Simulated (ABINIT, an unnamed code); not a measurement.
# Cs: heat capacity C_V against temperature, fitted and tested on a withheld row

System: Cs, 1 Cs in the cell, space group Im-3m. Cell as run: a = 5.338, b = 5.338, c = 5.338 Å, angles 109.5, 109.5, 109.5°, 1 atoms.

Method: DFT PBE, scalar-relativistic, plane waves, PseudoDojo norm-conserving pseudopotentials (ABINIT 10.8.3). Settings shared by all rows: cutoff 19 Ha, 6×6×6 k-mesh, nonlocal form Legendre, Gaussian occupations, smearing width 0.01 Ha, 6×6×6 q-mesh, DOS mesh 10×10×10. These meshes don't fix the electron-phonon coupling of Cs (Im-3m): λ on the q mesh runs from 0.17 to 0.23 with the way of summing, weak coupling throughout. λ is 0.17 by tetrahedra on the dense mesh and 0.21 by the unnamed code's sums without a broadening; neither is converged in the meshes. These are harmonic frequencies at zero temperature: anharmonic shifts and linewidths and thermal expansion are left out. Spin-orbit coupling is left out, which can matter for the heavy elements here. The cutoff lies under the value recommended for these files.

Harmonic thermodynamic functions per atom, summed over the density of states scaled to three modes an atom; melting is ignored.

Results; the value marked ? is withheld:

```csv
temperature (K),heat capacity C_V (J/mol-atom/K)
0,0.00
50,24.02
100,24.71
200,?
300,24.92
400,24.93
500,24.93
600,24.94
700,24.94
800,24.94
900,24.94
1000,24.94
```

**Question.** What heat capacity C_V should the row at temperature = 200 K hold? Fit a suitable law to the other rows.

**Law.** At high temperature the harmonic heat capacity approaches 3R as C_V = 3R (1 − Θ²/20T² + b/T⁴), a parabola in 1/T², with Θ the second-moment Debye temperature. Only rows above 0.85 × 3R are used. In symbols, C_V = c0 + c1 w + c2 w², w = 10⁴/T², with heat capacity C_V in J/mol-atom/K.

**Fit.** Least squares on 10 rows gives c0 = 24.9437, c1 = -0.23433 and c2 = 8.4694e-4.

```csv
temperature (K),w,computed,fit,computed − fit
50,4,24.02,24.020,0.000
100,1,24.71,24.710,0.000
300,0.11111,24.92,24.918,0.002
400,0.0625,24.93,24.929,0.001
500,0.04,24.93,24.934,-0.004
600,0.027778,24.94,24.937,0.003
700,0.020408,24.94,24.939,0.001
800,0.015625,24.94,24.940,0.000
900,0.012346,24.94,24.941,-0.001
1000,0.01,24.94,24.941,-0.001
```

The intercept, 24.94, stands against 3R = 24.94 J/(mol K). From the linear term, Θ = √(−20 × 10⁴ c1 / c0) = 43.3 K.

**Prediction.** At temperature = 200 K, w = 0.25, so the law predicts 24.885 J/mol-atom/K. The computed value is 24.88 J/mol-atom/K, within one unit of its last digit of the prediction. The row lies between fitted rows, so this is an interpolation. The miss is of the size of the rounding of the printed values.

Wall times in the study that this comes from, which may hold more runs than are used here (ABINIT, PBE, Cs, 1 atom, k-mesh 6×6×6, cutoff 19 Ha), on shared hosts:

| run | q-mesh | hardware | wall time |
| --- | --- | --- | --- |
| single point | – | 4 MPI ranks of AMD EPYC 7R43 (Zen 3) | 6.5 s |
| phonons by linear response | 6×6×6 | 4 MPI ranks of AMD EPYC 7R43 (Zen 3) | 23 min |
| phonon density of states | 6×6×6 | 1 thread of AMD EPYC 7R43 (Zen 3) | 0.79 s |

Each time is that of one step. Some steps read the files of earlier runs, which need not all be listed here.

[Host names and launcher messages were left out of these logs when they were recorded.]

[Logs are printed without paths, hosts, clocks, repeated set-up lines and the standing remarks that a program may print on its own settings, such as how far it seeks lower states.]

[Hosts, paths, dates, database ids (printed as entryN), source tags and the programs' standing remarks are cut or masked in the printed files.]
